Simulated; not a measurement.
# Moving the knobs of a GW run on KMgF3 (Pm-3m)

Aim: change settings of a G0W0 run on KMgF3 (Pm-3m) and see what moves.

Main program and level: unnamed code; G0W0 on PBE, plane waves, PAW.

## 1. Starting point

The structure is cubic, space group Pm-3m (No. 221). The conventional cell has a = 3.986 Å, b = 3.986 Å, c = 3.986 Å, α = 90.00°, β = 90.00°, γ = 90.00°. Nearest to K lie 12 F at 2.82 Å. Nearest to Mg lie 6 F at 1.99 Å. Nearest to F lie 2 Mg at 1.99 Å and 4 K at 2.82 Å. Farther neighbours and most contacts between anions are not listed.

The cell and positions come from the Crystallography Open Database and are kept as given unless a step says otherwise. The default PAW set here is soft_2. Its files were made with PBE.

## 2. The base run: 4×4×4 mesh, 143 empty bands, screening to 100 eV

G0W0 replaces the xc potential by the self-energy, built once from these orbitals. Only a window of levels is corrected, while the sums run over the empty bands that the input names.

Contents of input.yaml:

```yaml
crystal:
  lattice:
    - [3.9859, 0.0, 0.0]
    - [0.0, 3.9859, 0.0]
    - [0.0, 0.0, 3.9859]
  atoms:
    - { symbol: K, position: [0.5, 0.5, 0.5] }
    - { symbol: Mg, position: [0.0, 0.0, 0.0] }
    - { symbol: F, position: [0.5, 0.0, 0.0] }
    - { symbol: F, position: [0.0, 0.5, 0.0] }
    - { symbol: F, position: [0.0, 0.0, 0.5] }
kpoints:
  mp_grid: { grid: [4, 4, 4] }
hamiltonian:
  xc: pbe
scf:
  occupations: { method: fixed }
gw:
  n_empty_bands: 143
  ecut_chi: 100.0
  qp_bands: [v2, c2]
  qp_kpoints: band_edges
  screening: { model: contour_deformation }
```

Started as:

```bash
$ dft run input.yaml --threads 3 --pin off --max-ram 64512MiB --backend cuda --events-out ev --progress --plain --runs-dir out --devices 1 --max-vram 24GiB  # rebuilt from the run's record
```

Numbers of over 12 decimals in the logs are rounded to 6 here.

The log of the run:

```text
GPUs: using 1 of 1 available (devices: 1).
Engine: dft, x86_64-unknown-linux-gnu
Pseudopotentials: kind: paw
Pseudopotential: K, paw, valence charge 9, recommended cutoff 420 eV (normal), K.paw
Pseudopotential: Mg, paw, valence charge 10, recommended cutoff 420 eV (normal), Mg.paw
Pseudopotential: F, paw, valence charge 7, recommended cutoff 420 eV (normal), F.paw
Functional definition: PBE
  parameter kappa = 0.804
  parameter beta = 0.066725
  exchange = pbe_x(kappa = kappa, mu = beta*pi^2/3)
  correlation = pbe_c(beta = beta)
device memory: the entry about to start is reckoned to put 0.6 GiB on a device that reports 70.1 GiB free (of which the cap on the GPU budget leaves the run 24.0 GiB)
GPU FFT provider: cuFFT
GPU libraries: cuBLAS 13.8.2, cuFFT 12.4.0, cuSOLVER 12.3.4
Crystal: 5 atoms, lattice volume = 63.326 Å³
Basis set: ecut = 420 eV, 1237 PW (Γ)
Bands: 25, of which v1, the nominal top of the filled ones, is band 20 counted from 1 (19 counted from 0)
Symmetry: 48 space group operations
Space group: Pm-3m (ITA 221), of the structure as read, at distance tolerance 4.0e-5 Å
k-points: 10 of 64
Non-local potential: K, projectors of the file, l = 0: 3, l = 1: 2, l = 2: 2
Non-local potential: Mg, projectors of the file, l = 0: 3, l = 1: 2, l = 2: 1
Non-local potential: F, projectors of the file, l = 0: 2, l = 1: 2, l = 2: 1
PAW form: soft (Blöchl's): semilocal exchange-correlation on the pseudo side does not see the compensation charge
PAW one-centre angular grid: K, 110 points (default); XC on 64 Gauss nodes
PAW one-centre angular grid: Mg, 110 points (default); XC on 64 Gauss nodes
PAW one-centre angular grid: F, 110 points (default); XC on 64 Gauss nodes
Initial density: superposition of atomic densities (neutral atoms: chi_scale 0, normalization atom), corrected by the library's trained network
Initial wavefunctions: pseudopotential atomic-orbital guess
GPU buffer pool allocated for 19683 grid points (all kernels)
GPU transforms: local potential and band sums: pruned to the plane-wave sphere, on 27×27×27
Functional: x = pbe(κ = 0.804, μ = 0.219515), c = pbe(β = 0.066725)
SCF iter   1: F=—  HF=-5894.699950 eV  |F-HF|=—  |Δ(HF+E_count)|=         —  Δρ=4.88e-4  dr2=3.75e-5  ethr=1.77e-3  ⟨swp⟩=4.0  Hψ=1051  notcnv=0  defer=18
preconditioner: auto → Resta (q_TF=auto, 2.527 Å⁻¹)  ε∞=2.9  [insulator: Δε(μ)=7.328 eV  Ē_g=19.239 eV  n_scr=18 (ndim 8)  ℏωp=26.4 eV  f_vac=0.032  ε∞_Penn≈2.9]
SCF iter   2: F=—  HF=-5894.699844 eV  |F-HF|=—  |Δ(HF+E_count)|=   1.06e-4  Δρ=2.60e-4  dr2=1.44e-5  ethr=9.37e-8  ⟨swp⟩=3.0  Hψ=659  notcnv=0  defer=26
SCF iter   3: F=—  HF=-5894.699980 eV  |F-HF|=—  |Δ(HF+E_count)|=   1.36e-4  Δρ=1.18e-4  dr2=4.94e-6  ethr=3.61e-8  ⟨swp⟩=2.0  Hψ=455  notcnv=0  defer=27
[...]
NSCF: frozen V_eff on 10 k-points
G₀W₀ screening: q 1/10
[... further progress lines ...]
SCF converged after 6 iterations
Free energy (F): -5894.699983 eV
Harris-Foulkes:  -5894.699983 eV  (|F-HF|=5.58e-9)
Internal energy: -5894.699983 eV  (E = F + TS)
E sigma→0 (E₀):  -5894.699983 eV
Fermi energy:    2.851758 eV
--- Per-component energies (eV) ---
  E_band       = -499.951959
  E_kinetic    = 956.903674
  E_local      = -3733.144211  (includes V_loc(G=0)·N_el)
  E_nonlocal   = 327.919334
  E_hartree    = 1358.724153
  E_xc         = -407.276989
  E_vxc        = -513.990604  (∫ρ·V_xc dr)
  E_paw        = -1676.194576  (= ΣΔE_a)
  E_vpaw       = -255.099604  (= ΣTr[D̂ρ^β])
  E_aug_tail   = 0.006186  (compensation charges beyond the density's cutoff)
  E_ewald      = -2721.637555
  E_smearing   = -0.000000  (= −TS)
  E_closure    = -0.000000  (closes the sum)
  Σ components = -5894.699983   (vs F -5894.699983, Δ=0.00e0)
--- Band table (eV; the first three rows and the last of 10) ---
  k-point 0: bands = [... 16 lower, 2.2276, 2.5312, 2.5312, 2.5312, 10.1861, 12.9412, 12.9412, 15.0659, ... 1 higher]
  k-point 1: bands = [... 16 lower, 2.1137, 2.1137, 2.4265, 2.4265, 11.2002, 13.4336, 13.5014, 15.3222, ... 1 higher]
  k-point 2: bands = [... 16 lower, 1.9925, 1.9925, 2.3241, 2.3241, 12.9826, 13.3275, 13.9676, 15.6277, ... 1 higher]
  k-point 9: bands = [... 16 lower, 1.7440, 2.8518, 2.8518, 2.8518, 13.3133, 13.3133, 13.3133, 16.8147, ... 1 higher]
--- G₀W₀: contour deformation, 5 samples at zero and on the imaginary axis and 2 off it, 64 q-points, 143 empty bands' worth ---
  eigenvalues of the whole cell's RPA ε∞ on this k-mesh (on a slab, of 1 + 4πα/V) = 2.0158, 2.0158, 2.0158; static W/v taken at q = 0 is 0.496072
  bands read: the sum over 163 bands ends inside a degenerate multiplet in 5 slots, whose members it reads at an even weight; the widest, k=0: bands 163 to 165 (counted from 1) at 1/3 each
  gw.qp_kpoints: band_edges: 10 of 10 stored k-points solved, in 1 pass; an edge of the gap read off the rows below is read off those points alone
    ik  band        ε_KS         Σx   Σc(E_QP)       V_xc       Z   E_QP_lin       E_QP  E_QP is
     0    19      2.5312   -31.8170     5.3769   -24.0039  0.8150     0.0443     0.0950  root
     0    20      2.5312   -31.8170     5.3769   -24.0039  0.8150     0.0443     0.0950  root
     0    21     10.1861    -7.2223    -3.2942   -11.9018  0.8915    11.5792    11.5714  root
     0    22     12.9412    -5.0390    -3.4183   -10.4662  0.8913    14.9691    14.9500  root
     1    19      2.4265   -31.6282     5.3904   -23.7719  0.8145    -0.0921    -0.0393  root
     1    20      2.4265   -31.6282     5.3904   -23.7719  0.8145    -0.0921    -0.0393  root
     1    21     11.2002    -8.1599    -3.2258   -12.9185  0.8861    12.7429    12.7330  root
     1    22     13.4336    -5.8799    -3.4052   -11.4581  0.8868    15.6302    15.6067  root
[...]
9    19      2.8518   -32.0690     5.4927   -24.1506  0.8133     0.3754     0.4261  root
     9    20      2.8518   -32.0690     5.4927   -24.1506  0.8133     0.3754     0.4261  root
     9    21     13.3133    -6.2419    -3.5407   -11.9152  0.8876    15.4679    15.4458  root
     9    22     13.3133    -6.2419    -3.5407   -11.9152  0.8876    15.4679    15.4458  root
```

Elapsed: 5.4 s, on 1 × NVIDIA H100 80GB HBM3 (shared by 3 runs) with 3 threads of AMD EPYC 7R13 (Zen 3), shared host; peak memory 1.1 GiB.

This step gave:

```yaml
bands_summed: 163
rpa_eps_infinity_on_this_mesh_eigenvalues: 2.016, 2.016, 2.016
plane_waves_in_the_screening_matrix: 147
q_points_in_the_mesh: 64
g0w0_gap_on_the_mesh: 11.15 eV
k_of_the_valence_top: -0.5, -0.5, -0.5
k_of_the_conduction_bottom: 0, 0, 0
starting_gap_on_the_mesh: 7.334 eV
z_at_the_valence_top: 0.8133
z_at_the_conduction_bottom: 0.8915
least_direct_g0w0_gap_on_the_computed_points: 11.48 eV
```

The gap on the mesh goes from 7.33 eV to 11.15 eV, a correction of +3.81 eV. Between the two edge states, bare exchange in place of the xc potential would open the gap by 12.60 eV, and correlation takes back 8.79 eV.

## 3. Variant: low screening cutoff

input.yaml, as its differences from that of step 2:

```diff
@@ -18,4 +18,4 @@
 gw:
-  n_empty_bands: 143
-  ecut_chi: 100.0
+  n_empty_bands: 189
+  ecut_chi: 40
   qp_bands: [v2, c2]
```

The log of the run:

```text
GPUs: using 1 of 1 available (devices: 1).
[...]
GPU FFT provider: cuFFT
GPU libraries: cuBLAS 13.8.2, cuFFT 12.4.0, cuSOLVER 12.3.4
Crystal: 5 atoms, lattice volume = 63.326 Å³
Basis set: ecut = 420 eV, 1237 PW (Γ)
Bands: 25, of which v1, the nominal top of the filled ones, is band 20 counted from 1 (19 counted from 0)
[... 1 set-up line as in the run before ...]
[...]
k-points: 10 of 64
[...]
GPU buffer pool allocated for 19683 grid points (all kernels)
[...]
SCF iter   1: F=—  HF=-5894.699950 eV  |F-HF|=—  |Δ(HF+E_count)|=         —  Δρ=4.88e-4  dr2=3.75e-5  ethr=1.77e-3  ⟨swp⟩=4.0  Hψ=1051  notcnv=0  defer=18
[...]
SCF iter   6: F=-5894.699983 eV  HF=-5894.699983 eV  |F-HF|=5.58e-9  |Δ(HF+E_count)|=   1.46e-7  Δρ=4.43e-6  dr2=7.35e-9  ethr=2.50e-10  ⟨swp⟩=8.3  Hψ=1009  notcnv=0
SCF 1 converged in 6 iterations: F = -5894.699983 eV  dr2 = 7.35e-9
[...]
NSCF: frozen V_eff on 10 k-points, pencils in batches of 32, up to order 100
[...]
NSCF: frozen V_eff on 10 k-points
G₀W₀ screening: q 1/10
[... further progress lines ...]
SCF converged after 6 iterations
Free energy (F): -5894.699983 eV
[...]
Internal energy: -5894.699983 eV  (E = F + TS)
E sigma→0 (E₀):  -5894.699983 eV
Fermi energy:    2.851758 eV
[...]
--- Band table (eV; the first three rows and the last of 10) ---
  k-point 0: bands = [... 16 lower, 2.2276, 2.5312, 2.5312, 2.5312, 10.1861, 12.9412, 12.9412, 15.0659, ... 1 higher]
  k-point 1: bands = [... 16 lower, 2.1137, 2.1137, 2.4265, 2.4265, 11.2002, 13.4336, 13.5014, 15.3222, ... 1 higher]
  k-point 2: bands = [... 16 lower, 1.9925, 1.9925, 2.3241, 2.3241, 12.9826, 13.3275, 13.9676, 15.6277, ... 1 higher]
  k-point 9: bands = [... 16 lower, 1.7440, 2.8518, 2.8518, 2.8518, 13.3133, 13.3133, 13.3133, 16.8147, ... 1 higher]
[...]
0    19      2.5312   -31.8170     4.8286   -24.0039  0.8327    -0.5349    -0.4534  root
     0    20      2.5312   -31.8170     4.8286   -24.0039  0.8327    -0.5349    -0.4534  root
     0    21     10.1861    -7.2223    -3.4907   -11.9018  0.8935    11.3807    11.3749  root
     0    22     12.9412    -5.0390    -3.5027   -10.4662  0.8923    14.8834    14.8656  root
     1    19      2.4265   -31.6282     4.8484   -23.7719  0.8318    -0.6656    -0.5814  root
     1    20      2.4265   -31.6282     4.8484   -23.7719  0.8318    -0.6656    -0.5814  root
     1    21     11.2002    -8.1599    -3.4381   -12.9185  0.8895    12.5282    12.5206  root
     1    22     13.4336    -5.8799    -3.4995   -11.4581  0.8892    15.5342    15.5124  root
[...]
9    19      2.8518   -32.0690     4.9067   -24.1506  0.8315    -0.2436    -0.1599  root
     9    20      2.8518   -32.0690     4.9067   -24.1506  0.8315    -0.2436    -0.1599  root
     9    21     13.3133    -6.2419    -3.6311   -11.9152  0.8896    15.3759    15.3554  root
     9    22     13.3133    -6.2419    -3.6311   -11.9152  0.8896    15.3759    15.3554  root
```

Run time: 8 s. Hardware: 1 × NVIDIA H100 80GB HBM3 (shared by 3 runs) with 3 threads; peak memory 1.1 GiB.

Against the base:

```
              setting   base  variant
          empty bands    143      189
screening cutoff (eV)  100.0       40
```

```
                                    quantity  variant    base
                    starting gap on the mesh    7.334   7.334
                        G0W0 gap on the mesh   11.535  11.145
least direct G0W0 gap on the computed points   11.828  11.476
                        Z at the valence top    0.832   0.813
                  Z at the conduction bottom    0.894   0.892
```

## 4. Summary of results

```
base                 : 11.15 eV, 5.4 s
low screening cutoff : 11.53 eV, 8 s
```

In words: Low screening cutoff: the gap moves by +0.39 eV; such settings are too crude to quote. The variant differs from the base in empty bands and screening cutoff together, so the change can't be laid to one of them. All runs here use a coarse mesh and modest cutoffs; they test settings and are not final values. The 4×4×4 mesh is coarse for this cell (its supercell is 16 Å along the shortest edge). The RPA ε∞ on it, from the PBE start, is 2.02; such meshes misread the long-range screening, most where the gap is narrow. This is the ideal cubic cell; many perovskites, halides above all, are cubic only on average, and local tilts or off-centring can widen the gap.

[Paths, hosts, dates, memory and timing lines, banners, echoed tables and standing remarks are left out of the program output.]

[Logs are printed without paths, hosts, clocks, repeated set-up lines and the standing remarks that a program may print on its own settings, such as how far it seeks lower states.]

[Runs of the session that timed out or met a known fault of the program may be left out.]

[Cells called generated may have been cut or substituted from an entry of the Crystallography Open Database or the Materials Project.]

[Hosts, paths, dates, database ids (printed as entryN), source tags and the programs' standing remarks are cut or masked in the printed files.]
